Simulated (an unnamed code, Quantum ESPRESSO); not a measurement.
**SmP (Fm-3m): faulty phonon inputs**

Aim: a sound run on SmP (Fm-3m), then inputs with one fault each.

Method: DFT PBEsol, scalar-relativistic, plane waves, PseudoDojo norm-conserving, 4f in core pseudopotentials, in Quantum ESPRESSO 7.5.

Most raw output is cut from this account.

## Step 1: Set-up

Symmetry: Fm-3m, No. 225, cubic system. The conventional cell has a = 5.712 Å, b = 5.712 Å, c = 5.712 Å, α = 90.00°, β = 90.00°, γ = 90.00°. Nearest to Sm lie 6 P at 2.86 Å. Nearest to P lie 6 Sm at 2.86 Å. Farther neighbours are not listed.

Coordinates:

```cif
data_structure
_symmetry_space_group_name_H-M 'Fm-3m'
_symmetry_Int_Tables_number 225
_cell_length_a 5.7125
_cell_length_b 5.7125
_cell_length_c 5.7125
_cell_angle_alpha 90.000
_cell_angle_beta 90.000
_cell_angle_gamma 90.000
_cell_volume 186.41
loop_
_atom_site_label
_atom_site_type_symbol
_atom_site_symmetry_multiplicity
_atom_site_Wyckoff_symbol
_atom_site_fract_x
_atom_site_fract_y
_atom_site_fract_z
_atom_site_occupancy
Sm1 Sm 4 a 0.00000 0.00000 0.00000 1
P1 P 4 b 0.00000 0.50000 0.00000 1
```

## Step 2: Self-consistent run for the response

Perturbation theory inherits every error of the wavefunctions, so the threshold is set near the limit of the arithmetic. Occupations are smeared.

Contents of scf.in:

```
&control
   calculation = 'scf'
   prefix = 'x'
   outdir = './tmp'
   pseudo_dir = './pseudo'
   tprnfor = .true.
   tstress = .true.
/
&system
   ibrav = 2
   celldm(1) = 10.79498275
   nat = 2
   ntyp = 2
   ecutwfc = 42.0
   input_dft = 'pbesol'
   occupations = 'smearing'
   smearing = 'mv'
   degauss = 0.02
/
&electrons
   conv_thr = 1.0d-12
   mixing_beta = 0.7
   electron_maxstep = 100
/
ATOMIC_SPECIES
 Sm    150.3600  Sm.upf
 P      30.9738  P.upf
ATOMIC_POSITIONS crystal
 Sm     0.000000000   0.000000000   0.000000000
 P      0.500000000   0.500000000   0.500000000
K_POINTS automatic
 12 12 12 0 0 0
```

Command:

```sh
$ OMP_NUM_THREADS=1 mpirun -n 2 pw.x -nk 2 -in scf.in > scf.out
```

Run time: 12 s. Hardware: 2 MPI ranks of Intel Xeon Platinum 8559C (Emerald Rapids), shared host.

Read from the output:

```yaml
volume_per_atom: 23.30 Å³
pressure: -0.09600 GPa
gap_on_the_k_mesh: 0 eV
```

The cell stands at -0.096 GPa, close enough for phonons.

## Step 3: Linear response at Γ

At q = 0 one unit cell holds all displacements; symmetry groups them into irreducible representations that are solved one by one. With smeared occupations no response to a homogeneous field can be asked.

Contents of ph.in:

```
phonons
&inputph
   prefix = 'x'
   outdir = './tmp'
   fildyn = 'g.dyn'
   tr2_ph = 1.0d-18
   alpha_mix(1) = 0.4
   nmix_ph = 8
/
0.000000000 0.000000000 0.000000000
```

Command:

```sh
$ OMP_NUM_THREADS=1 mpirun -n 2 ph.x -nk 2 -in ph.in > ph.out
```

Run time: 2.2 min. Hardware: 2 MPI ranks.

Numbers from this step:

```
largest acoustic frequency at the zone centre before the sum rule : -5.94 cm⁻¹
highest optical zone-centre mode (no LO-TO term)                  : 227.2 cm⁻¹
lowest optical zone-centre mode                                   : 227.2 cm⁻¹
```

Optical modes; normalised displacements of the dynamical-matrix file. Modes at Γ, with each element's share of the kinetic energy:

| mode | frequency (cm⁻¹) | symmetry | Sm % | P % |
| --- | --- | --- | --- | --- |
| 1 | 227.2 | T1u | 17 | 83 |
| 2 | 227.2 | T1u | 17 | 83 |
| 3 | 227.2 | T1u | 17 | 83 |

Displacements in mode 3 (227.2 cm⁻¹), the largest set to 1:
```
Sm1  0.10 -0.21 -0.06
P2  -0.48  1.00  0.31
```

The acoustic modes at Γ come out as far as 5.9 cm⁻¹ from zero, where they should vanish, a small numerical error.

## Step 4: Zone-centre response: a field response of a metal

It starts from a fresh copy of the ground state of step 2.

Changes to ph.in since step 3:

```diff
@@ -4,4 +4,5 @@
    outdir = './tmp'
-   fildyn = 'g.dyn'
+   fildyn = 'b.dyn'
    tr2_ph = 1.0d-18
+   epsil = .true.
    alpha_mix(1) = 0.4
```

The job ended after 1.6 s (2 MPI ranks).

The program refused the input: “Error in routine phq_readin (1): no elec. field with metals”.

The fault: a field response of a metal.

A metal screens a static field, so ε∞ and Born charges aren't defined; the key has to go.

## Step 5: Ground state: the stress asked of a hybrid functional under k-point pools

Changes to scf.in since step 2:

```diff
@@ -14,3 +14,3 @@
    ecutwfc = 42.0
-   input_dft = 'pbesol'
+   input_dft = 'pbe0'
    occupations = 'smearing'
@@ -20,5 +20,5 @@
 &electrons
-   conv_thr = 1.0d-12
+   conv_thr = 1.0d-10
    mixing_beta = 0.7
-   electron_maxstep = 100
+   electron_maxstep = 60
 /
@@ -31,2 +31,2 @@
 K_POINTS automatic
- 12 12 12 0 0 0
+ 2 2 2 0 0 0
```

Command:

```sh
$ OMP_NUM_THREADS=1 mpirun -n 2 pw.x -nk 2 -in scf.in > scf.out
```

Elapsed: 1 s, on 2 MPI ranks.

The program refused the input: “Error in routine setup (1): stress for hybrid functionals not available with pools”.

The fault: the stress asked of a hybrid functional under k-point pools.

Without stress or pools pw.x would run, but ph.x has no response for exact exchange either; displaced cells are the way.

## Step 6: Results

| Item | Value |
| --- | --- |
| A field response of a metal (ph.x) | refused: Error in routine phq_readin (1): no elec. field with metals |
| The stress asked of a hybrid functional under k-point pools (pw.x) | refused: Error in routine setup (1): stress for hybrid functionals not available with pools |

**Reading.** An error message ends the chain for a field response of a metal and the stress asked of a hybrid functional under k-point pools.

[Host names and launcher messages were left out of these logs when they were recorded.]

[Logs are printed without paths, hosts, clocks, repeated set-up lines and the standing remarks that a program may print on its own settings, such as how far it seeks lower states.]

[Hosts, paths, dates, database ids (printed as entryN), source tags and the programs' standing remarks are cut or masked in the printed files.]
